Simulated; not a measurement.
**The (110) face of bcc W (6-atom slab): surface electronic structure**

Wanted: the bands by layer, the work function or ionisation potential, and valence spectra of the (110) face of bcc W (6-atom slab). Spin–orbit coupling is left out of the bands unless a step names it.

What experiments report for this system:
- Work function, clean W(110), literature thermionic value: 5.25 eV (thermionic emission (literature); single crystal used for calibration; Literature thermionic value used here to calibrate the spectrometer). Quoted in “Viable thermionic emission from graphene-covered metals”, 2012, arxiv:1204.5260.
- Relaxation, clean W(110), change of second interlayer spacing d23: 0 % (earlier experiment quoted in table; clean W(110) surface; quoted from earlier experiment, printed as 0 without uncertainty; caption gives percentage of the bulk lattice constant). Quoted in “Strain relaxation in small adsorbate islands: O on W(110)”, 2008, arxiv:0804.3953.
- Band energy, binding energy below Fermi level of the surface-state Dirac point at kx = 0.40 A^-1, ky = 0, in the projected bulk gap: 0.84 eV (spin-resolved time-of-flight momentum microscopy (ARPES); clean W(110) single-crystal surface; Crossing energy read from momentum-microscopy sections; another surface band crosses the cone slightly below the Dirac point.). “Spin texture of time-reversal symmetry invariant surface states on W(110)”, 2016, pmc:4942615.

Main program and level: unnamed code; DFT, PBEsol, plane-wave PAW, scalar-relativistic; PAW set soft_1.

### Step 1. The starting structure

The structure is cubic, space group Im-3m (No. 229). The conventional cell has a = 3.165 Å, b = 3.165 Å, c = 3.165 Å, α = 90.00°, β = 90.00°, γ = 90.00°. W has 8 W at 2.74 Å nearest.

### Step 2. The crystal that the slab is cut from

The crystal itself, as given and without relaxation, is the reference for what the surface changes.

File input.yaml:

```yaml
crystal:
  lattice:
    - [-1.582345, 1.582345, 1.582345]
    - [1.582345, -1.582345, 1.582345]
    - [1.582345, 1.582345, -1.582345]
  atoms:
    - { symbol: W, position: [0.0, 0.0, 0.0] }
kpoints:
  mp_grid: { grid: [10, 10, 10] }
scf:
  occupations: { method: fermi_dirac, width: 0.05 }
  n_extra_bands: 4
hamiltonian:
  xc: pbesol
  pseudopotentials: { kind: paw, paw: { folder: soft_1 }, xc_functional: pbe }
output:
  forces: true
  stress: true
```

Launch:

```sh
dft run input.yaml --threads 4 --pin off --max-ram 14336MiB --backend cpu --events-out ev --progress --plain --runs-dir out
```

Numbers of over 12 decimals in the logs are rounded to 6 here.

What it wrote:

```text
scf.n_extra_bands = 4 over 7 filled bands (N_el = 14.0): the run solves 11 bands
Engine: dft, x86_64-unknown-linux-gnu
Pseudopotentials: kind: paw
Pseudopotential: W, paw, valence charge 14, recommended cutoff 420 eV (normal), soft_1/W.paw
Functional definition: PBEsol
  exchange = pbesol_x
  correlation = pbesol_c
Crystal: 1 atoms, lattice volume = 15.848 Å³
Basis set: ecut = 420 eV, 321 PW (Γ), exchange–correlation on 40×40×40 points (8 copies of the dense FFT grid, shifted against one another)
Bands: 11, of which v1, the nominal top of the filled ones, is band 7 counted from 1 (6 counted from 0)
Symmetry: 48 space group operations
Space group: Im-3m (ITA 229), of the structure as read, at distance tolerance 2.5e-5 Å
k-points: 47 of 1000
Non-local potential: W, projectors of the file, l = 0: 3, l = 1: 2, l = 2: 2, l = 3: 1
PAW form: soft (Blöchl's): semilocal exchange-correlation on the pseudo side does not see the compensation charge
PAW frozen core: W, regenerated for the run's functional, and the local potential with it (the file was generated under x = pbe(κ = 0.804, μ = 0.219515), c = pbe(β = 0.066725))
PAW one-centre angular grid: W, 590 points (default); XC on 64 Gauss nodes
Initial density: superposition of atomic densities (chi_scale 0.1, normalization cell)
Initial wavefunctions: pseudopotential atomic-orbital guess
Functional: x = pbesol(κ = 0.804, μ = 0.123457), c = pbesol(β = 0.046)
SCF iter   1: F=—  HF=-10257.802639 eV  |F-HF|=—  |Δ(HF+E_count)|=         —  Δρ=6.34e-2  dr2=5.59e-1  ethr=3.10e-3  ⟨swp⟩=5.2  Hψ=2705  notcnv=0
preconditioner: auto → none  [insulator: Δε(μ)=0.199 eV  Ē_g=9.272 eV  σ=0.050 eV  W_gap=0.75  n_scr=0 (ndim 8)  ℏωp=22.8 eV  f_vac=0.000  D(μ)=0.41/eV (n_scr^D=0)  ε∞_Penn≈7.1]
SCF iter   2: F=—  HF=-10257.586806 eV  |F-HF|=—  |Δ(HF+E_count)|=   2.16e-1  Δρ=2.24e-2  dr2=3.54e-2  ethr=3.10e-3  ⟨swp⟩=2.7  Hψ=1224  notcnv=0  defer=3
SCF iter   3: F=—  HF=-10257.577107 eV  |F-HF|=—  |Δ(HF+E_count)|=   9.70e-3  Δρ=6.49e-3  dr2=2.05e-3  ethr=2.53e-4  ⟨swp⟩=2.6  Hψ=804  notcnv=0  defer=3
SCF iter   4: F=—  HF=-10257.576620 eV  |F-HF|=—  |Δ(HF+E_count)|=   4.87e-4  Δρ=2.06e-4  dr2=1.41e-6  ethr=1.47e-5  ⟨swp⟩=1.0  Hψ=514  notcnv=0  defer=3
SCF iter   5: F=—  HF=-10257.576618 eV  |F-HF|=—  |Δ(HF+E_count)|=   1.33e-6  Δρ=3.07e-5  dr2=4.35e-8  ethr=7.14e-10  ⟨swp⟩=4.4  Hψ=1727  notcnv=0
SCF iter   6: F=-10257.576618 eV  HF=-10257.576618 eV  |F-HF|=1.07e-10  |Δ(HF+E_count)|=   1.01e-8  Δρ=1.28e-6  dr2=1.39e-10  ethr=3.11e-10  ⟨swp⟩=2.0  Hψ=1615  notcnv=0
SCF 1 converged in 6 iterations: F = -10257.576618 eV  dr2 = 1.39e-10
  greatest PAW one-centre occupation: 0.999 electrons in one spin orbital (limit 2), on the W atom at site 0 (counted from 0), in its partial waves of l = 0
SCF converged after 6 iterations
Free energy (F): -10257.576618 eV
Harris-Foulkes:  -10257.576618 eV  (|F-HF|=1.07e-10)
Internal energy: -10257.572349 eV  (E = F + TS)
E sigma→0 (E₀):  -10257.574484 eV
Entropy (-TS):   -0.004270 eV (-4.270 meV/atom)
Fermi energy:    22.387113 eV
--- Per-component energies (eV) ---
  E_band       = -86.469624
  E_kinetic    = 421.574843
  E_local      = -543.573687  (includes V_loc(G=0)·N_el)
  E_nonlocal   = -22.856484
  E_hartree    = 227.057360
  E_xc         = -265.957155
  E_vxc        = -231.170949  (∫ρ·V_xc dr)
  E_paw        = -8451.270554  (= ΣΔE_a)
  E_vpaw       = -164.558505  (= ΣTr[D̂ρ^β])
  E_aug_tail   = 0.000148  (compensation charges beyond the density's cutoff)
  E_ewald      = -1622.768677
  E_core_change = 0.221858  (= ΣΔE_core)
  E_smearing   = -0.004270  (= −TS)
  E_closure    = 0.000000  (closes the sum)
  Σ components = -10257.576618   (vs F -10257.576618, Δ=0.00e0)
--- Forces (eV/Å), atoms counted from 1 ---
  atom   1  W      0.00000000    -0.00000000     0.00000000
  max |Σ_I F_I| component: 1.52e-31 eV/Å
--- Stress (GPa, compression-positive) ---
       -2.843132      -0.000000       0.000000
       -0.000000      -2.843132       0.000000
        0.000000       0.000000      -2.843132
  P = ⅓ Tr σ = -2.8431 GPa (-28.431 kbar)
```

Wall time 0.84 s (4 threads of Intel Xeon at 2.50GHz (Skylake/Cascade Lake), shared host); peak memory 0.29 GiB; 1.6 s of CPU time.

Numbers from this step:

| Property | Result |
| --- | --- |
| free energy | -10257.5766 eV |
| energy at zero smearing | -10257.5745 eV |
| smearing term TS | 0.004270 eV |
| Fermi energy | 22.39 eV |
| symmetry operations | 48 |
| pressure | -2.843 GPa |

At -2.8 GPa the cell is away from the equilibrium volume of this level: left free, it would shrink.

### Step 3. Relaxation

System of this step: W. The cell holds 6 atoms: 6 W. Its edges and angles: a = 2.741 Å, b = 4.476 Å, c = 27.189 Å, α = 90.0°, β = 90.0°, γ = 144.7°. It derives from W. How the cell was made: stoichiometric; both faces alike. Regions: L1, 1 atom (1 W); L2, 1 atom (1 W); L3, 1 atom (1 W); mid, 1 atom (1 W); rest, 2 atoms (2 W). Vacuum lies along c.

The cut or typed positions aren't at rest, and spectra shift with geometry, so the relaxation comes first. 2 atoms are held to stand for the bulk.

File input.yaml:

```yaml
crystal:
  lattice:
    - [2.7407019351, 0.0, 0.0]
    - [-3.6542692468, 2.5839585647, 0.0]
    - [0.0, 0.0, 27.1888687968]
  atoms:
    - { symbol: W, position: [1.0, 1.0, 0.70576194] }
    - { symbol: W, position: [1.0, 0.5, 0.623457164] }
    - { symbol: W, position: [1.0, 1.0, 0.541152388] }
    - { symbol: W, position: [1.0, 0.5, 0.458847612] }
    - { symbol: W, position: [1.0, 1.0, 0.376542836] }
    - { symbol: W, position: [1.0, 0.5, 0.29423806] }
kpoints:
  mp_grid: { grid: [18, 18, 1] }
scf:
  occupations: { method: fermi_dirac, width: 0.05 }
  n_extra_bands: 8
hamiltonian:
  xc: pbesol
  pseudopotentials: { kind: paw, paw: { folder: soft_1 }, xc_functional: pbe }
output:
  forces: true
  write_potential: true
  volumetric_format: []
relax:
  f_tol: 0.03
  max_steps: 45
  constraints: [{ sites: [2, 3] }]
```

What it wrote:

```text
[...]
Crystal: 6 atoms, lattice volume = 192.548 Å³
Basis set: ecut = 420 eV, 3821 PW (Γ), exchange–correlation on 40×60×384 points (8 copies of the dense FFT grid, shifted against one another)
Bands: 50, of which v1, the nominal top of the filled ones, is band 42 counted from 1 (41 counted from 0)
Symmetry: 8 space group operations
[...]
k-points: 91 of 324
[...]
SCF iter   1: F=—  HF=-61544.676867 eV  |F-HF|=—  |Δ(HF+E_count)|=         —  Δρ=4.85e-2  dr2=2.45e1  ethr=3.10e-3  ⟨swp⟩=9.9  Hψ=22584  notcnv=0  defer=2
[...]
SCF iter   8: F=-61542.258348 eV  HF=-61542.258349 eV  |F-HF|=1.28e-6  |Δ(HF+E_count)|=   3.36e-8  Δρ=2.67e-5  dr2=3.99e-6  ethr=2.68e-8  ⟨swp⟩=14.1  Hψ=43630  notcnv=0
SCF 1 converged in 8 iterations: F = -61542.258348 eV  dr2 = 3.99e-6
  Residual-converged pass: ⟨swp⟩=1.0  Hψ=4916  notcnv=0  max |occ|·‖R‖ = 7.1e-9 eV (tolerance 1.0e-8 eV)  dr2=3.99e-6  dr2_onsite=2.49e-8  max |Δocc| = 1.5e-9
[...]
relax step   1: F+E_penalty+E_count = -61542.25834806 eV  Δ(F+E_penalty+E_count) = +0.000e0 eV  max|allowed force component| = 8.440e-1 eV/Å  Δτ_max = 0.0000 Å  (8 SCF iters, dr2 threshold 2.25e-5 eV, accepted)
[...]
iter 1 solved again at ethr=2.03e-3 eV; its pass at ethr=3.10e-3 eV (dr2=1.70e0 eV) is discarded
[...]
SCF iter   6: F=-61542.157002 eV  HF=-61542.156998 eV  |F-HF|=4.23e-6  |Δ(HF+E_count)|=   7.37e-5  Δρ=6.66e-5  dr2=1.09e-5  ethr=5.30e-8  ⟨swp⟩=12.0  Hψ=46500  notcnv=0
SCF 2 converged in 6 iterations: F = -61542.157002 eV  dr2 = 1.09e-5
[...]
relax step   2: F+E_penalty+E_count = -61542.15700199 eV  Δ(F+E_penalty+E_count) = +1.013e-1 eV  max|allowed force component| = 1.693e0 eV/Å  Δτ_max = 0.1948 Å  (6 SCF iters, dr2 threshold 4.45e-5 eV, rejected (line search))
[...]
SCF iter   8: F=-61542.341689 eV  HF=-61542.341689 eV  |F-HF|=6.94e-9  |Δ(HF+E_count)|=   1.96e-7  Δρ=2.56e-6  dr2=3.13e-8  ethr=1.19e-10  ⟨swp⟩=12.1  Hψ=35507  notcnv=0
SCF 3 converged in 8 iterations: F = -61542.341689 eV  dr2 = 3.13e-8
relax step   3: F+E_penalty+E_count = -61542.34168882 eV  Δ(F+E_penalty+E_count) = -8.334e-2 eV  max|allowed force component| = 2.451e-1 eV/Å  Δτ_max = 0.0949 Å  (8 SCF iters, accepted)
[...]
relax step   4: F+E_penalty+E_count = -61542.34440684 eV  Δ(F+E_penalty+E_count) = -2.718e-3 eV  max|allowed force component| = 8.375e-2 eV/Å  Δτ_max = 0.0300 Å  (6 SCF iters, dr2 threshold 3.76e-6 eV, accepted)
SCF iter   1: F=—  HF=-61542.346250 eV  |F-HF|=—  |Δ(HF+E_count)|=         —  Δρ=1.35e-3  dr2=2.67e-2  ethr=3.51e-4  ⟨swp⟩=2.2  Hψ=6981  notcnv=0  defer=64
[...]
SCF iter   6: F=-61542.345593 eV  HF=-61542.345593 eV  |F-HF|=7.36e-9  |Δ(HF+E_count)|=   3.30e-7  Δρ=4.03e-6  dr2=6.98e-8  ethr=1.19e-10  ⟨swp⟩=12.3  Hψ=37031  notcnv=0
SCF 5 converged in 6 iterations: F = -61542.345593 eV  dr2 = 6.98e-8
relax step   5: F+E_penalty+E_count = -61542.34559341 eV  Δ(F+E_penalty+E_count) = -1.187e-3 eV  max|allowed force component| = 1.540e-3 eV/Å  Δτ_max = 0.0122 Å  (6 SCF iters, accepted)
NSCF: frozen V_eff on 91 k-points
the band table was solved once a step of the walk had ended and its energy, with any forces and stress, was formed, with the checks that follow a solve (22878 applications of the Hamiltonian). They found nothing against the state; the energy, forces and stress were not computed again (output.eigenvalues in the input reference)
WARN: The output density's exchange-correlation potential varies sharply where the density is thin. Do not read a vacuum level from v_tot or v_xc, or from such a field of the output density. On a cell that repeats whose density bears no net charge and no dipole along the vacuum's axis use v_es (v_loc + v_h of the components); under efield.dipole_correction with no amplitude use v_es + v_field, which holds any externa [...]
SCF converged after 6 iterations
Free energy (F): -61542.345593 eV
[...]
Internal energy: -61542.312126 eV  (E = F + TS)
E sigma→0 (E₀):  -61542.328860 eV
Entropy (-TS):   -0.033468 eV (-5.578 meV/atom)
Fermi energy:    8.582727 eV
[...]
--- Forces (eV/Å), atoms counted from 1 ---
  atom   1  W     -0.00000000     0.00000000     0.00059141
  atom   2  W      0.00000000    -0.00000000     0.00153989
  atom   3  W      0.00000000    -0.00000000    -0.14501381
  atom   4  W     -0.00000000     0.00000000     0.14501381
  atom   5  W     -0.00000000     0.00000000    -0.00153989
  atom   6  W      0.00000000    -0.00000000    -0.00059141
  max |Σ_I F_I| component: 2.29e-17 eV/Å
--- Band table (eV; the first three rows and the last of 91) ---
  k-point 0: bands = [... 38 lower, 7.3871, 7.3966, 7.4569, 7.4718, 8.1241, 8.7348, 9.3576, 9.4694, ... 4 higher]
  k-point 1: bands = [... 38 lower, 7.2708, 7.3192, 7.4632, 7.6521, 8.2751, 8.5572, 9.1155, 9.5970, ... 4 higher]
  k-point 2: bands = [... 38 lower, 7.0561, 7.1383, 7.7522, 7.8938, 8.1961, 8.4762, 8.7289, 9.8562, ... 4 higher]
  k-point 90: bands = [... 38 lower, 8.8897, 9.1423, 9.2462, 9.6854, 9.8777, 10.3467, 10.4882, 11.1124, ... 4 higher]
--- Relaxed structure (5 steps of the walk, 4 accepted, 0 SCFs on fresh bases) ---
  F+E_penalty+E_count = -61542.34559341 eV   max|allowed force component| = 1.540e-3 eV/Å
  atoms:
    - { symbol: W, position: [1.0, 1.000000, 0.701925] }
    - { symbol: W, position: [1.0, 0.5, 0.623211] }
    - { symbol: W, position: [1.0, 1.000000, 0.541152388] }
    - { symbol: W, position: [1.0, 0.5, 0.458848] }
    - { symbol: W, position: [1.0, 1.000000, 0.376789] }
    - { symbol: W, position: [1.0, 0.5, 0.298075] }
```

The job ended after 2 min (4 threads; peak memory 1 GiB).

Relaxation path:

```
step  energy less that of the first step (eV)  largest force component (eV/Å)
   1                                   0.0000                          0.8440
   2                                   0.1013                          1.6925
   3                                  -0.0833                          0.2451
   4                                  -0.0861                          0.0838
   5                                  -0.0872                          0.0015
```

Relaxation step 2 was tried and not accepted.

The run keeps the 8 symmetry operations that it works with, so distortions that break them were not tested.

The atoms that moved most (Å):

```
atom     dx     dy      dz  length
  W1  0.000  0.000  -0.104   0.104
  W6  0.000  0.000   0.104   0.104
  W2  0.000  0.000  -0.007   0.007
  W5  0.000  0.000   0.007   0.007
```

The relaxed structure:

```xyz
6
Lattice="2.7407 0.0000 0.0000 -3.6543 2.5840 0.0000 0.0000 0.0000 27.1889" Properties=species:S:1:pos:R:3
W    -0.9136    2.5840   19.0846
W     0.9136    1.2920   16.9444
W    -0.9136    2.5840   14.7133
W     0.9136    1.2920   12.4755
W    -0.9136    2.5840   10.2445
W     0.9136    1.2920    8.1043
```

This step gave:

```yaml
free_energy: -61542.3456 eV
energy_at_zero_smearing: -61542.3289 eV
smearing_term_ts: 0.03347 eV
fermi_energy: 8.583 eV
symmetry_operations: 8
work_function_upper_face: 4.891 eV
work_function_lower_face: 4.891 eV
```

The relaxation ends 15 meV an atom lower, with a largest force component of 0.0015 eV/Å on the free atoms.

### Step 4. Bands by layer

The main run: bands along the zone's path, each state's share in the top and middle regions, the DOS and the planar potential.

File input.yaml:

```yaml
crystal:
  lattice:
    - [2.7407019351, 0.0, 0.0]
    - [-3.6542692468, 2.5839585647, 0.0]
    - [0.0, 0.0, 27.1888687968]
  atoms:
    - { symbol: W, position: [1.0, 1.0, 0.7019253463] }
    - { symbol: W, position: [1.0, 0.5, 0.6232113808] }
    - { symbol: W, position: [1.0, 1.0, 0.541152388] }
    - { symbol: W, position: [1.0, 0.5, 0.458847612] }
    - { symbol: W, position: [1.0, 1.0, 0.3767886192] }
    - { symbol: W, position: [1.0, 0.5, 0.2980746537] }
kpoints:
  mp_grid: { grid: [24, 24, 1] }
scf:
  occupations: { method: fermi_dirac, width: 0.05 }
  n_extra_bands: 8
hamiltonian:
  xc: pbesol
  pseudopotentials: { kind: paw, paw: { folder: soft_1 }, xc_functional: pbe }
output:
  forces: true
  write_potential: true
  volumetric_format: []
  dos:
    projected: true
    de: 0.05
    e_range: [-30, 12]
    method: { smearing: { sigma: 0.15, scheme: gaussian } }
  eigenstates:
    kpoints:
      - [0.5, 0.0, 0.0]
      - [0.45833333, 0.0, 0.0]
      - [0.41666667, 0.0, 0.0]
      - [0.375, 0.0, 0.0]
      - [0.33333333, 0.0, 0.0]
      - [0.29166667, 0.0, 0.0]
      # [... 32 more points ...]
      - [0.05, 0.05, 0.0]
      - [0.025, 0.025, 0.0]
    e_range: [-8.0, 4.0]
    unfold:
      supercell_matrix: [[1, 0, 0], [0, 1, 0], [0, 0, 1]]
      layers:
        axis: 3
        edges: [0.150956, 0.417818, 0.417918, 0.582082, 0.582182, 0.849044]
```

What it wrote:

```text
[...]
Crystal: 6 atoms, lattice volume = 192.548 Å³
Basis set: ecut = 420 eV, 3821 PW (Γ), exchange–correlation on 40×60×384 points (8 copies of the dense FFT grid, shifted against one another)
Bands: 50, of which v1, the nominal top of the filled ones, is band 42 counted from 1 (41 counted from 0)
Symmetry: 8 space group operations
[...]
k-points: 157 of 576
[...]
SCF iter   1: F=—  HF=-61544.840251 eV  |F-HF|=—  |Δ(HF+E_count)|=         —  Δρ=4.82e-2  dr2=2.19e1  ethr=3.10e-3  ⟨swp⟩=9.9  Hψ=38819  notcnv=0  defer=4
[...]
SCF iter  10: F=-61542.358045 eV  HF=-61542.358045 eV  |F-HF|=7.31e-9  |Δ(HF+E_count)|=   1.25e-7  Δρ=3.08e-6  dr2=2.90e-8  ethr=1.19e-10  ⟨swp⟩=19.2  Hψ=68240  notcnv=0
SCF 1 converged in 10 iterations: F = -61542.358045 eV  dr2 = 2.90e-8
[...]
SCF converged after 10 iterations
Free energy (F): -61542.358045 eV
[...]
Internal energy: -61542.329460 eV  (E = F + TS)
E sigma→0 (E₀):  -61542.343752 eV
Entropy (-TS):   -0.028585 eV (-4.764 meV/atom)
Fermi energy:    8.589589 eV
[...]
--- Forces (eV/Å), atoms counted from 1 ---
  atom   1  W     -0.00000000     0.00000000    -0.01664884
  atom   2  W      0.00000000     0.00000000     0.01851887
  atom   3  W      0.00000000    -0.00000000    -0.13708746
  atom   4  W     -0.00000000     0.00000000     0.13708746
  atom   5  W      0.00000000     0.00000000    -0.01851887
  atom   6  W      0.00000000    -0.00000000     0.01664884
  max |Σ_I F_I| component: 1.39e-17 eV/Å
--- Band table (eV; the first three rows and the last of 157) ---
  k-point 0: bands = [... 38 lower, 7.3902, 7.3970, 7.4520, 7.4696, 8.1243, 8.7372, 9.3572, 9.4676, ... 4 higher]
  k-point 1: bands = [... 38 lower, 7.2810, 7.3798, 7.4275, 7.5922, 8.2135, 8.6336, 9.2148, 9.5423, ... 4 higher]
  k-point 2: bands = [... 38 lower, 7.1536, 7.2170, 7.5795, 7.7798, 8.3769, 8.4217, 8.8770, 9.7269, ... 4 higher]
  k-point 156: bands = [... 38 lower, 8.8861, 9.1408, 9.2424, 9.6892, 9.8809, 10.3492, 10.4855, 11.1134, ... 4 higher]
```

Elapsed: 69 s, on 4 threads; peak memory 1.3 GiB.

This step gave:

```
free energy                                    : -61542.3580 eV
energy at zero smearing                        : -61542.3438 eV
smearing term TS                               : 0.02858 eV
Fermi energy                                   : 8.590 eV
zero of energy                                 : Fermi level
share of occupied states in no projected shell : 0.0225 of the occupied states in the window
DOS at the Fermi level                         : 3.511 states/eV/cell
work function, upper face                      : 4.886 eV
work function, lower face                      : 4.886 eV
```

(Continued in part 2 of 3.)

[Logs are printed without paths, hosts, clocks, repeated set-up lines and the standing remarks that a program may print on its own settings, such as how far it seeks lower states.]

[Hosts, paths, dates, database ids (printed as entryN), source tags and the programs' standing remarks are cut or masked in the printed files.]

[Maps of the electrostatic potential energy from the program leave out the sawtooth potential of an applied field or a dipole correction, so their vacuum need not be flat; work functions include it.]
